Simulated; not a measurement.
# CaO (Fm-3m): H_O, q = −1, part 2 of 2

Wanted: the geometry of H_O at charge −1 in CaO (Fm-3m), and the states that it brings. We take a cell of 54 host atoms with 1 O taken out and 1 H put in.

Plane-wave PAW DFT, r2SCAN and PBEsol; relaxation and single points of a defect supercell at fixed charge in a uniform background.

So far: Set-up; Relaxation, r2SCAN.

## (2) Relaxation, r2SCAN (continued)

Level of this step: plane-wave PAW DFT, r2SCAN; relaxation of all atoms of a defect supercell at fixed charge in a uniform background; PAW set soft_1.

The steps of the relaxation:

| step | energy less that of the first step (eV) | largest force component (eV/Å) |
| --- | --- | --- |
| 1 | 0.0000 | 1.1918 |
| 2 | -0.5193 | 0.8814 |
| 3 | -0.8229 | 0.0801 |
| 4 | -0.8315 | 0.0647 |
| 5 | -0.8331 | 0.0600 |
| 6 | -0.8361 | 0.0343 |
| 7 | -0.8363 | 0.0325 |
| 8 | -0.8373 | 0.0039 |
| 9 | -0.8374 | 0.0030 |
| 10 | -0.8374 | 0.0026 |
| 11 | -0.8374 | 0.0040 |
| 12 | -0.8374 | 0.0086 |

The atoms that moved most (Å, from the sites as typed, ahead of the random displacement, the mean shift of all atoms taken out):

| atom | dx | dy | dz | length |
| --- | --- | --- | --- | --- |
| Ca51 | 0.002 | 0.001 | 0.099 | 0.099 |
| Ca29 | 0.001 | -0.003 | -0.099 | 0.099 |
| Ca35 | 0.094 | 0.007 | 0.000 | 0.095 |
| Ca45 | -0.093 | -0.005 | -0.003 | 0.093 |
| Ca33 | -0.008 | -0.091 | -0.002 | 0.092 |
| Ca47 | 0.006 | 0.091 | 0.005 | 0.091 |
| O16 | -0.023 | 0.022 | 0.002 | 0.032 |
| O40 | 0.020 | -0.020 | -0.002 | 0.029 |

The largest force component ends at 0.0086 eV/Å, within the tolerance of 0.02 eV/Å. The energy fell by 0.84 eV, counted from the randomly displaced start.

Neighbours of H28 at the end:

| atom | distance (Å) |
| --- | --- |
| Ca47 | 2.488 |
| Ca33 | 2.489 |
| Ca45 | 2.491 |
| Ca35 | 2.492 |
| Ca51 | 2.496 |
| Ca29 | 2.497 |
| O16 | 3.359 |
| O40 | 3.362 |
| O24 | 3.366 |
| O44 | 3.368 |
| O32 | 3.368 |
| O12 | 3.370 |
| O26 | 3.371 |
| O30 | 3.371 |
| O10 | 3.372 |
| O46 | 3.373 |

## (3) Single point on the relaxed structure

Defect states can disperse in a cell of this size, so the energy is taken again at a 2×2×2 shifted mesh, on the relaxed structure. This run also reports how far each state near the gap is spread, and the spin density at the nuclei.

The sampling is now a 2×2×2 shifted mesh.

Input file qm1_M2.point/input.yaml:

```yaml
crystal:
  checkpoint: "../qm1_M2.relax.run"
  host: checkpoint
total_charge: -1
basis:
  ecutwfc: 500
  xc_grid: 2
hamiltonian:
  xc: r2scan
  pseudopotentials: { kind: paw, paw: { folder: soft_1 } }
kpoints:
  mp_grid: { grid: [2, 2, 2], shift: [0.5, 0.5, 0.5] }
magnetization:
  spin_polarized: true
  initial_magnetization: 2
  spin_locking: { lock_magnetization: hard }
scf:
  occupations: { method: fermi_dirac, width: 0.01 }
  max_iter: 100
output:
  forces: true
  eigenvalues: true
  charged_corrections:
    epsilon: 3.85
    static_epsilon: 16.67
    defect_position: [0.5, 0.5, 0.5]
  eigenstates: { localisation: true }
  populations: true
  efg: {}
checkpoint:
  read: "../qm1_M2.relax.run"
  write: "../qm1_M2.point.run"
  compress: false
  write_wavefunctions: false
  write_every: 100000
```

The run is started by

```bash
$ dft run input.yaml --threads 4 --pin off --max-ram 15073MiB --backend cpu --events-out ev --progress --plain --runs-dir out
```

Numbers of over 12 decimals in the logs are rounded to 6 here.

What it wrote:

```text
[...]
crystal.checkpoint: the structure is that of <dir>, a `relax` run, at its step 12: its result, under r2scan at a charge of -1 e; 54 atoms read, 0 with a starting moment; crystal.structure_sha256 for this input is
[...]
Crystal: 54 atoms, lattice volume = 744.345 Å³
Basis set: ecut = 500 eV, 18883 PW (Γ), exchange–correlation on 150×150×150 points (8 copies of the dense FFT grid, shifted against one another)
Bands: 269, of which v1, the nominal top of the filled ones, is band 214 counted from 1 (213 counted from 0)
Symmetry: 1 space group operations
[...]
k-points: 4 of 8 (time reversal used)
[...]
Stability of the state it starts from, as read at its close in the collinear treatment: not read, because the mixer in use, unlike msr1, does not test its closes by its own steps (another_mixer); its run was given moments
Starting moments: Σ|m| = 2 μB on 54 of 54 sites; this step starts from the density that it was given
[...]
SCF iter  11: F=-64071.672837 eV  HF=-64071.672837 eV  |F-HF|=2.44e-9  |Δ(HF+E_count)|=   1.61e-8  Δρ=5.81e-7 (↑5.81e-7 ↓5.72e-7)  dr2=6.83e-9  dr2_τ=1.53e-10  dr2_m=1.44e-10  M=2.000 μB ∫|m|=2.221 μB  ethr=1.03e-11  ⟨swp⟩=3.0  Hψ=4226  notcnv=0
SCF 1 converged in 11 iterations: F = -64071.672837 eV  dr2 = 6.83e-9
[...]
this state was not tested for a lower state beside it, because the mixer in use, unlike msr1, does not test its closes by its own steps (another_mixer; see scf.mixing.algorithm and scf.lower_state_search)
SCF converged after 11 iterations
Magnetization: 2.0000 μB (215.0000 up, 213.0000 down)
Absolute magnetization: 2.2226 μB (∫|ρ↑−ρ↓|, with the PAW one-centre terms)
[...]
Per-site moments (μB) at R_I (Å): [(0.032828, 0.989024), (-0.000631258, 0.986910), (0.028743, 0.988371), [... 51 left out ...]
Free energy (F): -64071.672837 eV
[...]
Internal energy: -64071.668529 eV  (E = F + TS)
E sigma→0 (E₀):  -64071.670683 eV
Entropy (-TS):   -0.004308 eV (-0.080 meV/atom)
Fermi energy:    11.997981 (↑ 12.186814, ↓ 9.505458) eV
[...]
--- Forces (eV/Å), atoms counted from 1 ---
  atom   1  Ca     0.00258425    -0.00256479    -0.00079860
  atom   2  O     -0.02584924    -0.01503440    -0.02216253
  [... 13 atoms left out ...]
  atom  16  O      0.07772332    -0.07294173    -0.01108857
  [... 11 atoms left out ...]
  atom  28  H      0.00010934     0.00016331    -0.00040839
  atom  29  Ca    -0.00228526     0.04787558     0.09644242
  [... 2 atoms left out ...]
  atom  32  O     -0.04389256    -0.02909177     0.05183746
  atom  33  Ca     0.10056589     0.06534228     0.02271298
  [... 1 atom left out ...]
  atom  35  Ca    -0.07427740    -0.09042403    -0.00452014
  [... 4 atoms left out ...]
  atom  40  O     -0.06470585     0.06122938     0.01048831
  [... 4 atoms left out ...]
  atom  45  Ca     0.06152333     0.05056456     0.05255794
  [... 1 atom left out ...]
  atom  47  Ca    -0.06280036    -0.05688531    -0.07044697
  [... 3 atoms left out ...]
  atom  51  Ca    -0.04130926    -0.00671887    -0.09661463
  [... 3 atoms left out ...]
  max |Σ_I F_I| component: 2.36e-2 eV/Å
--- PAW observables at the nuclei: V_zz in 10²¹ V/m², potentials from the cell's mean, atoms counted from 1 ---
  [... 30 lines on atoms farther from the defect left out ...]
  atom  16  O  V_zz =    +0.443954   η = 0.3946   by run symmetry: allowed
            electrostatic potential = -624.672150 V   contact ρ = 2155.220163 e/Å³   contact ρ_s (e/Å³): all electrons -0.009736, valence -0.019609
  [... 22 lines on atoms farther from the defect left out ...]
  atom  28  H  V_zz =    -0.023826   η = 0.9569   by run symmetry: allowed
[...]
atom  29  Ca V_zz =    +2.274644   η = 0.0303   by run symmetry: allowed
[...]
atom  32  O  V_zz =    +0.380017   η = 0.5222   by run symmetry: allowed
[...]
atom  33  Ca V_zz =    +2.458943   η = 0.0029   by run symmetry: allowed
[...]
atom  35  Ca V_zz =    +2.379518   η = 0.0074   by run symmetry: allowed
[...]
atom  40  O  V_zz =    +0.434533   η = 0.5650   by run symmetry: allowed
[...]
atom  45  Ca V_zz =    +2.383725   η = 0.0061   by run symmetry: allowed
[...]
atom  47  Ca V_zz =    +2.449635   η = 0.0035   by run symmetry: allowed
[...]
atom  51  Ca V_zz =    +2.271104   η = 0.0300   by run symmetry: allowed
[...]
--- Charged-cell corrections in eV (Makov–Payne, q = -1.000 e, ε = 3.850 of the electrons, 16.670 with the ions) ---
[...]
E_corr1          = +0.595995  (monopole, q²α_M/2εL)
  F Makov-Payne    = n/a  (the rows are of the electrons' constant alone; dft place-levels tells what screens the charge)
[...]
--- Band table (eV; the first three rows and the last of 8) ---
[...]
[... further k-points left out ...]
--- Löwdin populations: 54 sites ---
  site symbol       q [e]    m [muB]
     0     Ca      8.3325     0.0032
     1      O      7.3680    -0.0028
  [... 13 atoms left out ...]
    15      O      7.3663    -0.0037
  [... 11 atoms left out ...]
    27      H      1.6531    -0.0051
    28     Ca      8.3506     0.0113
  [... 2 atoms left out ...]
    31      O      7.3672    -0.0038
    32     Ca      8.3473     0.0081
  [... 1 atom left out ...]
    34     Ca      8.3487     0.0095
  [... 4 atoms left out ...]
    39      O      7.3673    -0.0037
  [... 4 atoms left out ...]
    44     Ca      8.3489     0.0096
  [... 1 atom left out ...]
    46     Ca      8.3475     0.0082
  [... 3 atoms left out ...]
    50     Ca      8.3506     0.0113
  [... 3 atoms left out ...]
  spilling = 0.022549 (of n_electrons = 428.000000)
```

Wall time 4.2 min (4 threads of Arm Neoverse V1, shared host); peak memory 5.3 GiB.

Under r2SCAN at a 2×2×2 shifted mesh the largest force component on this structure is 0.11 eV/Å, so it isn't at rest in these settings.

From eigenstates.tsv, first k-point; energies on the run's zero. The participation number counts the atoms that a state is spread over, of 54; bands count from 0.

| spin | band | energy (eV) | occupation | participation | largest share on | share |
| --- | --- | --- | --- | --- | --- | --- |
| down | 207 | 6.942 | 1.00 | 22.0 | O54 | 0.08 |
| down | 208 | 6.951 | 1.00 | 21.0 | O2 | 0.08 |
| down | 209 | 6.965 | 1.00 | 19.9 | O8 | 0.08 |
| down | 210 | 7.087 | 1.00 | 26.3 | O8 | 0.06 |
| down | 211 | 7.205 | 1.00 | 25.1 | O8 | 0.06 |
| down | 212 | 7.205 | 1.00 | 24.8 | O8 | 0.06 |
| down | 213 | 12.043 | 0.00 | 44.8 | Ca1 | 0.04 |
| down | 214 | 12.050 | 0.00 | 45.9 | Ca31 | 0.03 |
| down | 215 | 12.066 | 0.00 | 46.2 | Ca15 | 0.03 |
| down | 216 | 12.502 | 0.00 | 41.4 | H28 | 0.04 |
| down | 217 | 12.511 | 0.00 | 44.8 | Ca31 | 0.03 |
| up | 210 | 7.085 | 1.00 | 26.3 | O8 | 0.06 |
| up | 211 | 7.206 | 1.00 | 24.9 | O8 | 0.06 |
| up | 212 | 7.207 | 1.00 | 24.6 | O8 | 0.06 |
| up | 213 | 11.940 | 1.00 | 44.2 | Ca1 | 0.04 |
| up | 214 | 11.957 | 1.00 | 45.8 | Ca31 | 0.03 |
| up | 215 | 11.975 | 1.00 | 46.2 | Ca15 | 0.03 |
| up | 216 | 12.413 | 0.00 | 43.2 | Ca43 | 0.04 |
| up | 217 | 12.421 | 0.00 | 43.8 | Ca27 | 0.03 |
| up | 218 | 12.431 | 0.00 | 45.0 | Ca39 | 0.03 |
| up | 219 | 12.731 | 0.00 | 27.6 | H28 | 0.09 |
| up | 220 | 12.784 | 0.00 | 17.4 | H28 | 0.15 |

Löwdin populations of the atoms near the centre, and their excess over far atoms of the same element, which can also hold differences between inequivalent host sites (the log counts sites from 0):

| atom | distance from the centre (Å) | electrons | excess |
| --- | --- | --- | --- |
| H28 | 0.00 | 1.653 | - |
| Ca33 | 2.49 | 8.347 | 0.012 |
| Ca47 | 2.49 | 8.347 | 0.012 |
| Ca35 | 2.49 | 8.349 | 0.013 |
| Ca45 | 2.49 | 8.349 | 0.013 |
| Ca51 | 2.50 | 8.351 | 0.015 |
| Ca29 | 2.50 | 8.351 | 0.015 |
| O16 | 3.36 | 7.366 | -0.001 |

The atoms' spheres hold 0.71 of the 2 μB, none over 0.04 μB.

Isotropic hyperfine couplings from the contact spin densities (Fermi contact term with core polarisation, no dipolar part), the largest:

| atom | isotope | distance from the centre (Å) | contact spin density (e/Å³) | A (MHz) |
| --- | --- | --- | --- | --- |
| H28 | 1H | 0.00 | -0.0294 | -9.7 |
| Ca1 | 43Ca | 7.19 | -0.0620 | 1.4 |
| Ca39 | 43Ca | 5.36 | -0.0583 | 1.3 |
| Ca11 | 43Ca | 5.36 | -0.0582 | 1.3 |
| Ca31 | 43Ca | 5.36 | -0.0578 | 1.3 |
| Ca5 | 43Ca | 5.36 | -0.0570 | 1.3 |
| Ca3 | 43Ca | 5.36 | -0.0570 | 1.3 |
| Ca23 | 43Ca | 5.36 | -0.0569 | 1.3 |
| Ca43 | 43Ca | 5.36 | -0.0566 | 1.3 |
| Ca15 | 43Ca | 5.36 | -0.0566 | 1.3 |

## (4) Single point on the relaxed structure, PBEsol

PBEsol on the same structure is run to see how far the result rests on the functional, though not on the errors that semilocal functionals share; the sampling changes too, to one point at (¼, ¼, ¼), so differences hold both changes. This run also reports how far each state near the gap is spread, and the spin density at the nuclei.

The sampling is now one point at (¼, ¼, ¼).

Input file qm1_M2.pbesol/input.yaml:

```yaml
crystal:
  checkpoint: "../qm1_M2.relax.run"
  host: checkpoint
total_charge: -1
basis:
  ecutwfc: 420
  xc_grid: 2
hamiltonian:
  xc: pbesol
  pseudopotentials: { kind: paw, paw: { folder: soft_1 }, xc_functional: pbe }
kpoints:
  mp_grid: { grid: [1, 1, 1], shift: [0.25, 0.25, 0.25] }
magnetization:
  spin_polarized: true
  initial_magnetization: 2
  spin_locking: { lock_magnetization: hard }
scf:
  occupations: { method: fermi_dirac, width: 0.01 }
  max_iter: 100
output:
  forces: true
  eigenvalues: true
  charged_corrections:
    epsilon: 3.85
    static_epsilon: 16.67
    defect_position: [0.5, 0.5, 0.5]
  eigenstates: { localisation: true }
  populations: true
  efg: {}
checkpoint:
  write: "../qm1_M2.pbesol.run"
  compress: false
  write_wavefunctions: false
  write_every: 100000
```

What it wrote:

```text
[...]
Crystal: 54 atoms, lattice volume = 744.345 Å³
Basis set: ecut = 420 eV, 14361 PW (Γ), exchange–correlation on 144×144×144 points (8 copies of the dense FFT grid, shifted against one another)
Bands: 269, of which v1, the nominal top of the filled ones, is band 214 counted from 1 (213 counted from 0)
Symmetry: 1 space group operations
[...]
k-points: 1
[...]
Starting moments: Σ|m| = 2 μB on 54 of 54 sites
[...]
SCF iter   1: F=—  HF=-63130.354327 eV  |F-HF|=—  |Δ(HF+E_count)|=         —  Δρ=6.18e-2 (↑6.18e-2 ↓5.97e-2)  dr2=1.03e2  dr2_m=3.38e-2  M=2.000 μB ∫|m|=2.001 μB  β_m=0.30  ethr=3.10e-3  ⟨swp⟩=9.0  Hψ=2691  notcnv=0  defer=60
[...]
spin=Collinear: Kerker preconditioning applied to the charge; magnetization (m = ρ↑ − ρ↓) channel mixes plain (no charge-response kernel on spin).
[...]
atom  51  Ca V_zz =    +2.385089   η = 0.0483   by run symmetry: allowed
[...]
E_corr1          = +0.595995  (monopole, q²α_M/2εL)
[...]
--- Band table (eV) ---
[...]
--- Löwdin populations: 54 sites ---
  site symbol       q [e]    m [muB]
     0     Ca      8.3578     0.0048
     1      O      7.3174    -0.0065
  [... 13 atoms left out ...]
    15      O      7.3153    -0.0064
  [... 11 atoms left out ...]
    27      H      1.6130    -0.0054
    28     Ca      8.3747     0.0077
  [... 2 atoms left out ...]
    31      O      7.3159    -0.0067
    32     Ca      8.3743     0.0072
  [... 1 atom left out ...]
    34     Ca      8.3744     0.0074
  [... 4 atoms left out ...]
    39      O      7.3159    -0.0068
  [... 4 atoms left out ...]
    44     Ca      8.3745     0.0075
  [... 1 atom left out ...]
    46     Ca      8.3743     0.0073
  [... 3 atoms left out ...]
    50     Ca      8.3747     0.0077
  [... 3 atoms left out ...]
  spilling = 0.024136 (of n_electrons = 428.000000)
[key lines of the parts left out:]
SCF converged after 13 iterations
Magnetization: 2.0000 μB (215.0000 up, 213.0000 down)
Free energy (F): -63108.247103 eV
Fermi energy:    11.491803 (↑ 11.491805, ↓ 9.496862) eV
```

Elapsed: 51 s, on 4 threads; peak memory 2.2 GiB.

Under PBEsol at one point at (¼, ¼, ¼) the largest force component on this structure is 0.07 eV/Å.

The atoms' spheres hold 0.60 of the 2 μB, none over 0.04 μB.

Contact couplings A = (2/3) μ0 ge μB gN μN ρs / (2S h), for each element's most abundant magnetic isotope:

| atom | isotope | distance from the centre (Å) | contact spin density (e/Å³) | A (MHz) |
| --- | --- | --- | --- | --- |
| H28 | 1H | 0.00 | -0.0226 | -7.5 |
| O6 | 17O | 4.80 | -0.0318 | 1.4 |
| O50 | 17O | 4.79 | -0.0318 | 1.4 |
| O38 | 17O | 4.79 | -0.0316 | 1.4 |
| O18 | 17O | 4.79 | -0.0313 | 1.4 |

From the caveats of place-levels on the r2SCAN run of this state at a 2×2×2 shifted mesh, each cut to its opening words:

- charge −1 (2 μB): it parts from the run at its places by a charge that spreads by about 3.3 Å along one vector (1.4 Å or more is wide), by its potential at epsilon 3.85, taken [...]
- charge −1 (2 μB): its alignment with the host at atomic sites is doubtful: the cell is too small to show whether the defect's potential has decayed: take a larger one
- charge −1 (2 μB): its moments are held at its close (magnetization.spin_locking), by a field of 0.189 eV a Bohr magneton, and its energy and levels are of the state that this [...]
- charge −1 (2 μB): flagged: stability check not made

## (5) What came out

* charge: −1
* total moment: 2.00 μB, locked in the input
* energy over the lowest state of this charge, uncorrected: 0.23 eV
* energy gained in the first finished relaxation of this state as set up: 0.84 eV, from the randomly displaced start
* largest displacement from the ideal sites (r2SCAN): 0.10 Å
* neighbours of H28 (r2SCAN): Ca 2.49, Ca 2.49, Ca 2.49, Ca 2.49, Ca 2.50, Ca 2.50 Å
* move of H28 off its site: 0.00 Å
* states at the filling edge (r2SCAN, 2×2×2 shifted mesh): filled in part
* states at the filling edge (PBEsol, one point at (¼, ¼, ¼)): filled in part

What this shows: At charge −1 the cell relaxes by 0.84 eV from its start (a figure that depends in part on that start) in its first finished relaxation; after the last one (r2SCAN) atoms stand up to 0.10 Å from the ideal sites. place-levels (r2SCAN) holds charge −1 at 0 μB (lowest) and 2 μB (0.25 eV over the lowest), and puts (0/−1) at 4.24 eV (with band filling) above the valence top, with a gap of 4.20 eV. Another run of this charge, with another spin or start, lies 0.23 eV lower under r2SCAN at a 2×2×2 shifted mesh, so this is not the ground state. The energy fell by 0.837 eV from the randomly displaced start; against the sites as typed, Ca51 ends farthest off, by 0.10 Å, once the mean shift is taken out. Under r2SCAN at a 2×2×2 shifted mesh the largest force component on this structure is 0.11 eV/Å, so it isn't at rest in these settings. Under r2SCAN at a 2×2×2 shifted mesh, some levels at the filling edge are filled in part, under a smearing of 0.01 eV. Under r2SCAN the spin or a carrier reads as spread out; as far as it is, those hyperfine couplings shrink as the cell grows and aren't those of a centre alone. Under PBEsol at one point at (¼, ¼, ¼), some levels at the filling edge are filled in part, under a smearing of 0.01 eV. Under PBEsol at one point at (¼, ¼, ¼), the place-levels run that reads this state adds a band-filling term of -0.61 eV, which it does where it finds carriers beyond a band edge of the host. Limits (r2SCAN results): r2SCAN makes the gap too small and tends to spread out bound carriers; force components of up to 0.11 eV/Å remain in a run at the final settings.

[Logs are printed without paths, hosts, clocks, repeated set-up lines and the standing remarks that a program may print on its own settings, such as how far it seeks lower states.]

[Hosts, paths, dates, database ids (printed as entryN), source tags and the programs' standing remarks are cut or masked in the printed files.]

[A defect's name tells the site on which it was built; relaxed atoms can leave that site.]

[For some hosts the program warned that the k-mesh of the response run may be too coarse for force constants and the static dielectric constant; such warnings are not shown here.]
